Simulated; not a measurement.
# SiC (P6_3mc): the host for defect calculations

Aim: the runs on the perfect crystal SiC (P6_3mc) that a defect calculation needs first.

Method: plane-wave PAW DFT, r2SCAN; relaxation of the host's cell and atoms, in the first sound run; inputs show where later runs differ.

This is a report of a sequence of runs, with most program output left out.

### Step 1. Starting point

It takes space group P6_3mc (No. 186, hexagonal). Conventional cell: a = 3.073 Å, b = 3.073 Å, c = 10.053 Å, α = 90.00°, β = 90.00°, γ = 120.00°. Nearest to Si lie 4 C at 1.88 Å. Nearest to C lie 4 Si at 1.88 to 1.89 Å. Nearest to C lie 4 Si at 1.88 Å. Farther neighbours are not listed.

### Step 2. Host cell relaxation

Cell and atoms are relaxed together, until forces and stress fall under their thresholds.

cell/input.yaml reads:

```yaml
crystal:
  lattice:
    - [3.073, 0.0, 0.0]
    - [-1.5365, 2.661296, 0.0]
    - [0.0, 0.0, 10.053]
  atoms:
    - { symbol: Si, position: [0.0, 0.0, 0.5] }
    - { symbol: Si, position: [0.33333333, 0.66666667, 0.25] }
    - { symbol: Si, position: [0.66666667, 0.33333333, 0.75] }
    - { symbol: Si, position: [0.0, 0.0, 0.99998] }
    - { symbol: C, position: [0.0, 0.0, 0.1875] }
    - { symbol: C, position: [0.0, 0.0, 0.6875] }
    - { symbol: C, position: [0.33333333, 0.66666667, 0.4375] }
    - { symbol: C, position: [0.66666667, 0.33333333, 0.9375] }
basis:
  ecutwfc: 500
  xc_grid: 2
hamiltonian:
  xc: r2scan
kpoints:
  mp_grid: { grid: [10, 10, 3] }
scf:
  occupations: { method: fixed }
  max_iter: 100
relax:
  f_tol: 0.005
  max_steps: 60
  cell: {}
output:
  forces: true
  stress: true
checkpoint:
  write: "../cell.run"
  compress: false
  write_wavefunctions: false
  write_every: 100000
```

On the command line:

```
$ dft run input.yaml --threads 4 --pin off --max-ram 9420MiB --backend cpu --events-out ev --progress --plain --runs-dir out
```

Run time: 12 s. Hardware: 4 threads of Arm Neoverse V1, shared host; peak memory 0.42 GiB.

Relaxation path:

```csv
step,energy less that of the first step (eV),largest force component (eV/Å),pressure (GPa),volume (Å³)
1,0.0000,0.1608,1.22,82.22
2,-0.0021,0.0733,0.55,82.45
3,-0.0027,0.0163,0.00,82.65
4,-0.0027,0.0007,0.00,82.65
5*,-0.0027,0.0008,0.00,82.65
```

Relaxation steps marked * repeat the geometry before them on a plane-wave basis chosen anew for their cell, so energy and pressure can jump there.

Forces are held to the 6 operations that the run works with; a distortion that breaks them can't arise in this run.

```csv
"conventional cell, symmetrised",before,after,change
a (Å),3.073,3.078,+0.1 %
b (Å),3.073,3.078,+0.1 %
c (Å),10.053,10.076,+0.2 %
volume (Å³/atom),10.28,10.33,+0.5 %
```

This step gave:

```
pressure : -4.10e-4 GPa
```

The relaxation ends with a largest force component of 7.6e-4 eV/Å and a pressure of 0.00 GPa.

### Step 3. Dielectric tensors of the host

The response to a uniform electric field gives the electronic dielectric tensor.

This step: plane-wave PAW DFPT, PBEsol; dielectric tensors, Born charges and zone-centre modes of the host.

eps/input.yaml reads:

```yaml
crystal:
  lattice:
    - [3.0776008412, 0.0, 0.0]
    - [-1.5388004206, 2.6652805112, 0.0]
    - [0.0, 0.0, 10.0764523318]
  atoms:
    - { symbol: Si, position: [0.0, 0.0, 0.4998480213] }
    - { symbol: Si, position: [0.3333333333, 0.6666666667, 0.2499134614] }
    - { symbol: Si, position: [0.6666666667, 0.3333333333, 0.7499140031] }
    - { symbol: Si, position: [0.0, 0.0, 0.9998483928] }
    - { symbol: C, position: [0.0, 0.0, 0.18727964] }
    - { symbol: C, position: [0.0, 0.0, 0.6872828579] }
    - { symbol: C, position: [0.3333333333, 0.6666666667, 0.4379478862] }
    - { symbol: C, position: [0.6666666667, 0.3333333333, 0.9379457373] }
basis:
  ecutwfc: 420
hamiltonian:
  xc: pbesol
kpoints:
  mp_grid: { grid: [9, 9, 3] }
scf:
  occupations: { method: fixed }
  max_iter: 100
phonons:
  method: dfpt
  dielectric: true
  rigid_motions: translations
```

The job ended after 58 s (4 threads; peak memory 0.9 GiB).

Electronic dielectric tensor:

```
7.09 0.00 0.00
0.00 7.09 0.00
0.00 0.00 7.40
```

Static dielectric tensor:

```
10.40  0.00  0.00
 0.00 10.40  0.00
 0.00  0.00 11.11
```

The principal values of the electronic dielectric tensor are 7.09, 7.09 and 7.40. The principal values of the static dielectric tensor are 10.40, 10.40 and 11.11.

### Step 4. Primitive cell on a dense mesh

A dense mesh gives the host's converged energy, against which the supercell's sampling is tested.

This step: plane-wave PAW DFT, r2SCAN; single point of the host's primitive cell on a dense mesh.

dense/input.yaml, as its differences from eps/input.yaml of step 3:

```diff
@@ -15,13 +15,10 @@
 basis:
-  ecutwfc: 420
+  ecutwfc: 500
+  xc_grid: 2
 hamiltonian:
-  xc: pbesol
+  xc: r2scan
 kpoints:
-  mp_grid: { grid: [9, 9, 3] }
+  mp_grid: { grid: [10, 10, 3] }
 scf:
-  occupations: { method: fixed }
-  max_iter: 100
-phonons:
-  method: dfpt
-  dielectric: true
-  rigid_motions: translations
+  occupations: { method: fermi_dirac, width: 0.01 }
+  max_iter: 80
```

It took 2.5 s on 4 threads; peak memory 0.36 GiB; 9.2 s of CPU time.

### Step 5. Self-consistent run

This step: plane-wave PAW DFT, r2SCAN; single point of the defect-free supercell, a test of its k-points.

System of this step: SiC (P6_3mc). The cell holds 96 atoms: 48 Si and 48 C. Its edges and angles: a = 10.661 Å, b = 10.661 Å, c = 10.076 Å, α = 90.0°, β = 90.0°, γ = 120.0°.

pristine.sampling/input.yaml reads:

```yaml
crystal:
  lattice:
    - [9.2328025236, 5.3305610224, 0.0]
    - [-9.2328025236, 5.3305610224, 0.0]
    - [0.0, 0.0, 10.0764523318]
  atoms:
    - { symbol: Si, position: [0.0, 0.0, 0.4998480213] }
    - { symbol: Si, position: [0.1666666666, 0.3333333334, 0.4998480213] }
    - { symbol: Si, position: [0.3333333334, 0.1666666666, 0.4998480213] }
    - { symbol: Si, position: [0.0, 0.3333333334, 0.2499134614] }
    - { symbol: Si, position: [0.1666666666, 0.1666666667, 0.2499134614] }
    - { symbol: Si, position: [0.3333333334, 0.0, 0.2499134614] }
    - { symbol: Si, position: [0.0, 0.1666666666, 0.7499140031] }
    - { symbol: Si, position: [0.1666666666, 0.0, 0.7499140031] }
    - { symbol: Si, position: [0.3333333334, 0.3333333333, 0.7499140031] }
    - { symbol: Si, position: [0.0, 0.0, 0.9998483928] }
    - { symbol: Si, position: [0.1666666666, 0.3333333334, 0.9998483928] }
    - { symbol: Si, position: [0.3333333334, 0.1666666666, 0.9998483928] }
    - { symbol: C, position: [0.0, 0.0, 0.18727964] }
    - { symbol: C, position: [0.1666666666, 0.3333333334, 0.18727964] }
    - { symbol: C, position: [0.3333333334, 0.1666666666, 0.18727964] }
    - { symbol: C, position: [0.0, 0.0, 0.6872828579] }
    - { symbol: C, position: [0.1666666666, 0.3333333334, 0.6872828579] }
    - { symbol: C, position: [0.3333333334, 0.1666666666, 0.6872828579] }
    - { symbol: C, position: [0.0, 0.3333333334, 0.4379478862] }
    - { symbol: C, position: [0.1666666666, 0.1666666667, 0.4379478862] }
    - { symbol: C, position: [0.3333333334, 0.0, 0.4379478862] }
    - { symbol: C, position: [0.0, 0.1666666666, 0.9379457373] }
    - { symbol: C, position: [0.1666666666, 0.0, 0.9379457373] }
    - { symbol: C, position: [0.3333333334, 0.3333333333, 0.9379457373] }
    - { symbol: Si, position: [0.0, 0.5, 0.4998480213] }
    - { symbol: Si, position: [0.1666666666, 0.8333333333, 0.4998480213] }
    - { symbol: Si, position: [0.3333333334, 0.6666666666, 0.4998480213] }
    - { symbol: Si, position: [0.0, 0.8333333333, 0.2499134614] }
    - { symbol: Si, position: [0.1666666666, 0.6666666667, 0.2499134614] }
    - { symbol: Si, position: [0.3333333334, 0.5, 0.2499134614] }
[... 60 atom lines left out ...]
    - { symbol: C, position: [0.5, 0.8333333333, 0.4379478862] }
    - { symbol: C, position: [0.6666666666, 0.6666666667, 0.4379478862] }
    - { symbol: C, position: [0.8333333333, 0.5, 0.4379478862] }
    - { symbol: C, position: [0.5, 0.6666666666, 0.9379457373] }
    - { symbol: C, position: [0.6666666666, 0.5, 0.9379457373] }
    - { symbol: C, position: [0.8333333333, 0.8333333333, 0.9379457373] }
basis:
  ecutwfc: 500
  xc_grid: 2
hamiltonian:
  xc: r2scan
kpoints:
  mp_grid: { grid: [1, 1, 1] }
scf:
  occupations: { method: fermi_dirac, width: 0.01 }
  max_iter: 80
```

Run time: 8.4 s. Hardware: 4 threads; peak memory 1.5 GiB.

Numbers from this step:

| Property | Result |
| --- | --- |
| energy over dense mesh | 0.009103 eV/atom |

### Step 6. Defect free supercell relaxed from its symmetric sites

This cell, the one that will hold the defects, is built from the relaxed host. Its coarser k-points can move the atoms a little, so it is relaxed from the symmetric sites, as the reference for the test of stability.

This step: plane-wave PAW DFT, r2SCAN; relaxation of the defect-free supercell from its symmetric sites.

pristine.symmetric/input.yaml, as its differences from pristine.sampling/input.yaml of step 5:

```diff
@@ -53 +53,12 @@
   max_iter: 80
+output:
+  forces: true
+relax:
+  f_tol: 0.01
+  max_steps: 60
+  escape_saddle: false
+checkpoint:
+  write: "../pristine.symmetric.run"
+  compress: false
+  write_wavefunctions: false
+  write_every: 100000
```

It took 24 s on 4 threads; peak memory 1.5 GiB; 92 s of CPU time.

No atom moved by 0.005 Å in the relaxation.

### Step 7. Defect free supercell relaxed from displaced atoms

This step: plane-wave PAW DFT, r2SCAN; relaxation of the defect-free supercell from random displacements, a test of the host's stability.

pristine.rattled/input.yaml, as its differences from pristine.symmetric/input.yaml of step 6:

```diff
@@ -57,6 +57,6 @@
   f_tol: 0.01
-  max_steps: 60
-  escape_saddle: false
+  max_steps: 120
+  random_displacement: { amplitude: 0.08, seed: 583 }
 checkpoint:
-  write: "../pristine.symmetric.run"
+  write: "../pristine.rattled.run"
   compress: false
```

Wall time 51 s (4 threads); peak memory 1.5 GiB.

Relaxation path:

```csv
step,energy less that of the first step (eV),largest force component (eV/Å)
1,0.0000,3.3522
2,-5.6760,2.0707
3,-7.8222,0.0319
4,-7.8222,0.0319
5,-7.8230,0.0006
```

The relaxation ends 81 meV an atom lower than the displaced start, with a largest force component of 6.3e-4 eV/Å.

### Step 8. Summary of results

| Item | Value |
| --- | --- |
| primitive cell vectors, lengths | 3.078, 3.078, 10.076 Å |
| electronic dielectric constant | principal values (7.09, 7.09, 7.40) |
| static dielectric constant | principal values (10.40, 10.40, 11.11) |
| gap on the k-mesh of the response run (PBEsol) | 2.23 eV |
| supercell relaxed in its symmetry less the displaced and relaxed one | 0.000 eV |
| energy an atom at the zone centre alone less that on the dense mesh | 0.009 eV |

Step 7: The energy fell by 7.823 eV from the randomly displaced start; the atoms end within 0.005 Å of the sites as typed, once the mean shift is taken out. The displaced cell ends within 0.01 eV of the symmetric one relaxed in its symmetry, so no lower structure shows in this supercell. The k-mesh can miss the band edges, so this gap is an upper bound at this level. All at zero temperature.

[Logs are printed without paths, hosts, clocks, repeated set-up lines and the standing remarks that a program may print on its own settings, such as how far it seeks lower states.]

[Hosts, paths, dates, database ids (printed as entryN), source tags and the programs' standing remarks are cut or masked in the printed files.]

[Runs of the host that timed out are not shown.]

[For some hosts the program warned that the k-mesh of the response run may be too coarse for force constants and the static dielectric constant; such warnings are not always shown.]
